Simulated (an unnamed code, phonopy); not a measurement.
# Grüneisen parameter of the transverse optical mode of KF: a power law against a soft-mode law

Rocksalt-type KF absorbs infrared light through its zone-centre transverse optical mode. Anyone who models the shift of this band under strain, or its part in thermal expansion, needs the frequency at many volumes and would rather interpolate than compute each one. Two questions follow: what Grüneisen parameter describes the mode, and does a power law or a soft-mode law better predict a volume left out of the fit? The first attempt below contains an error in the Grüneisen parameter, which a check exposes and which is then corrected.

## Two laws for one mode

The mode Grüneisen parameter is defined by

$$\gamma=-\frac{d\ln\omega}{d\ln V}.$$

If $\gamma$ is constant, integration gives $\omega=\omega_0(V/V_0)^{-\gamma}$. With $X=100\ln(V/V_0)$ and $Y=100\ln(\omega/\omega_0)$, this is a straight line of slope $-\gamma$.

The rival starts from $\omega^2$, a force constant divided by a mass. Let the force constant be a short-range term that falls linearly with volume, less a long-range term taken as fixed. Then

$$\omega^2=\omega_0^2\left[1-2\gamma_0\left(\frac{V}{V_0}-1\right)\right],$$

which is Cochran's form. Differentiating it gives $d\gamma/d\ln V=\gamma_0(1+2\gamma_0)$ at $V_0$, where the power law has zero. The two laws therefore differ in curvature.

## The computed frequencies

The frequencies come from density-functional calculations with the PBE functional, scalar-relativistic, with plane waves and PAW, run with the unnamed code and post-processed by phonopy. Starting structures of one or more of the runs came from the Crystallography Open Database. The frequencies are harmonic and belong to a static lattice, and $V_0$ is the volume of zero static pressure at this level.

| quantity | symbol | value | unit | origin |
| --- | --- | --- | --- | --- |
| withheld volume over V₀ | $v^*$ | 1.03 | – | setting of the series |
| frequency at V₀ | $\omega_0$ | 164.55 | cm⁻¹ | computed [1] |
| frequency at 0.97 V₀ (first fitted row) | $\omega_a$ | 178.15 | cm⁻¹ | computed [1] |
| frequency at 1.05 V₀ (last fitted row) | $\omega_b$ | 143.09 | cm⁻¹ | computed [1] |

[1] Computed: unnamed-code runs, post-processed by phonopy 4.10.0, DFT PBE, scalar-relativistic, plane waves, PAW.

In the next table $u=X-\bar X$ and $w=Y-\bar Y$. The sums of the last two columns are $S_{xx}$ and $S_{xy}$.

Fitted rows; u = X less its mean, w = Y less its mean; the sums of the last two columns are S_xx and S_xy (computed: unnamed-code runs, post-processed by phonopy 4.10.0, DFT PBE, scalar-relativistic, plane waves, PAW):

| V/V₀ | ω (cm⁻¹) | P (GPa) | X | Y | u | w | u² | u·w |
| --- | --- | --- | --- | --- | --- | --- | --- | --- |
| 0.97 | 178.15 | 0.95 | −3.046 | 7.941 | −3.4082 | 9.1632 | 11.616 | −31.23 |
| 0.985 | 171.28 | 0.45 | −1.511 | 4.009 | −1.8732 | 5.2312 | 3.509 | −9.80 |
| 1 | 164.55 | 0.00 | 0.000 | 0.000 | −0.3622 | 1.2222 | 0.131 | −0.44 |
| 1.015 | 157.96 | −0.41 | 1.489 | −4.087 | 1.1268 | −2.8648 | 1.270 | −3.23 |
| 1.05 | 143.09 | −1.26 | 4.879 | −13.974 | 4.5168 | −12.7518 | 20.401 | −57.60 |
| sum |  |  | 1.811 | −6.111 |  |  | 36.927 | −102.30 |
| mean |  |  | 0.3622 | −1.2222 |  |  |  |  |

The least-squares slope is

$$b=\frac{S_{xy}}{S_{xx}}=\frac{-102.30}{36.927}=-2.770.$$

## From the slope to the pressure shift

KF is cubic, so its volume is set by one length, the lattice constant $a_{\rm lat}$, with $\ln V=3\ln a_{\rm lat}$. The slope against this length is three times the slope against volume, and the Grüneisen parameter is

$$\gamma=-3b=-3\times(-2.770)=8.31.$$

For the pressure shift, the bulk modulus $B_0=-dP/d\ln V$ follows from the rows on either side of $V_0$:

$$B_0=-\frac{-0.41-0.45}{\ln(1.015/0.985)}=28.7\ \text{GPa}.$$

The chain rule, $d\omega/dP=(d\omega/d\ln V)(d\ln V/dP)$, then gives

$$\frac{d\omega}{dP}=\frac{\gamma\omega_0}{B_0}=\frac{8.31\times164.55}{28.7}=47.6\ \text{cm}^{-1}/\text{GPa}.$$

## The check fails

A power law with this exponent should pass near the tabulated rows. At $1.05\,V_0$, where $X=4.879$, it gives $Y\approx-8.31\times4.879\approx-41$. The table has $-13.974$.

The fault lies in the change of variable. Since $V$ goes as $a_{\rm lat}^3$, the slope against the lattice constant is $d\ln\omega/d\ln a_{\rm lat}=-3\gamma$. The number 8.31 is thus three times the Grüneisen parameter, which is defined against volume. The slope $b$ was already taken against volume and needs no factor:

$$\gamma=-b=2.77,$$

$$\frac{d\omega}{dP}=\frac{2.77\times164.55}{28.7}=15.9\ \text{cm}^{-1}/\text{GPa}.$$

The same check now gives $Y\approx-14$ at $1.05\,V_0$. The pressures agree too: between $0.985\,V_0$ and $1.015\,V_0$ the frequency changes by about 13 cm⁻¹ over 0.86 GPa, or about 15 cm⁻¹/GPa.

## Power law at the withheld volume

The intercept of the line is

$$a=\bar Y-b\bar X=-1.2222+2.770\times0.3622=-0.2189.$$

Residuals of the line, Y less (intercept + slope × X) (arithmetic):

| X | Y | line | residual |
| --- | --- | --- | --- |
| −3.046 | 7.941 | 8.2185 | −0.2775 |
| −1.511 | 4.009 | 3.9666 | 0.0424 |
| 0.000 | 0.000 | −0.2189 | 0.2189 |
| 1.489 | −4.087 | −4.3434 | 0.2564 |
| 4.879 | −13.974 | −13.7337 | −0.2403 |

The scatter $s$ is found by squaring the five residuals, adding them, dividing by $n-2=3$ and taking the root, which gives $s=0.29$. At the withheld volume,

$$X^*=100\ln(1.030)=2.956,$$

$$\omega^*_{\rm pow}=164.55\,\exp\!\left(\frac{-0.2189-2.770\times2.956}{100}\right)=164.55\,\exp\!\left(\frac{-8.407}{100}\right)=151.28\ \text{cm}^{-1}.$$

The standard error of prediction, in per cent of $\omega$, is

$$\sigma_{\rm pred}=s\sqrt{1+\frac1n+\frac{(X^*-\bar X)^2}{S_{xx}}}=0.29\sqrt{1+\frac15+\frac{2.594^2}{36.927}}=0.34.$$

The scatter of computed rows is mostly misfit of the law, so this is a guide to size and carries no confidence level.

## Soft-mode law at the same volume

A straight line in $\omega^2$ is drawn through the first and last fitted rows:

$$c=\frac{143.09^2-178.15^2}{1.05-0.97}=\frac{-11260}{0.08}=-1.408\times10^{5}\ \text{cm}^{-2},$$

$$\omega^*_{\rm soft}=\sqrt{143.09^2+(-1.408\times10^{5})(1.030-1.05)}=\sqrt{143.09^2+2816}=152.61\ \text{cm}^{-1}.$$

Setting $c=-2\gamma_0\omega_0^2$, with $\omega_0^2\approx2.7\times10^4$ cm⁻², gives $\gamma_0\approx2.6$ for this law. Its frequency would vanish at

$$v_c=1.05-\frac{143.09^2}{-1.408\times10^{5}}=1.20.$$

This lies far outside the fitted range. It measures how fast the force constant falls and does not predict an instability of KF.

## Which law does better

| quantity | this estimate | held against | unit | estimate less reference |
| --- | --- | --- | --- | --- |
| frequency at 1.03 V₀, power law | 151.28 | 151.51 (a) | cm⁻¹ | −0.23 (−0.2 %) |
| the same, soft-mode law | 152.61 | 151.51 (a) | cm⁻¹ | +1.1 (+0.7 %) |

(a) Full calculation of the withheld volume, by unnamed-code runs, post-processed by phonopy 4.10.0, DFT PBE, scalar-relativistic, plane waves, PAW.

The reference is a full calculation at the withheld volume, at the same level as the fitted rows. The test therefore concerns the form of the laws and not the accuracy of PBE.

The power law is closer, and its miss is within the standard error of prediction. Part of that closeness comes from the position of the test point. The residuals change sign between $1.015\,V_0$ and $1.05\,V_0$, so the fitted line crosses the data not far from $1.03\,V_0$.

The contest was also uneven, since the power law used five rows and the soft-mode law two. A power law through the two end rows alone would lie about 0.25 per cent lower, as their residuals show. Its miss would be about −0.6 cm⁻¹, still smaller than that of the soft-mode law.

The opposite signs of the two misses have a common origin in curvature. Slopes between neighbouring rows show $\gamma$ rising from about 2.6 at the compressed end to about 2.9 at the expanded end, while $\ln V$ grows by about 0.055 between the midpoints of the first and last intervals. That is a rate of roughly 5 to 7, against zero for the power law and about 16 for the soft-mode law. The mode lies between the two, nearer the power law. A likely reason, argued and not shown here, is that short-range repulsion falls off ever more slowly as the ions move apart, so a straight line in $\omega^2$ between the end rows runs too high.

Either law serves for interpolation to within one per cent. Neither should be carried far outside the range, nor across the pressure-driven change of KF to the caesium-chloride structure.

## The next calculation

The next step is to repeat the series with a gradient-corrected functional made for solids. PBE tends to give cells that are too large and lattices that are too soft. A smaller cell should raise $\omega_0$ and $B_0$. Because $\gamma$ rises with volume in these rows, it should come out lower, by one or two tenths for a cell a few per cent smaller in volume. The pressure coefficient should fall as well, since in the table the frequency changes less per gigapascal on the compressed side.

Measured cost of this study's runs, whether or not they are used above (unnamed code, PBE, KF, 2 atoms, k-mesh 8×8×8, cutoff 420 eV), all on 2 threads of Arm Neoverse V2, shared host:

| run | q-mesh | runs | wall time |
| --- | --- | --- | --- |
| cell relaxation | – | 2 | 1.6 to 3.1 s each |
| DFPT phonons | 4×4×4 | 6 | 86 s to 1.7 min each |
| SCF | – | 5 | 0.51 to 0.67 s each |
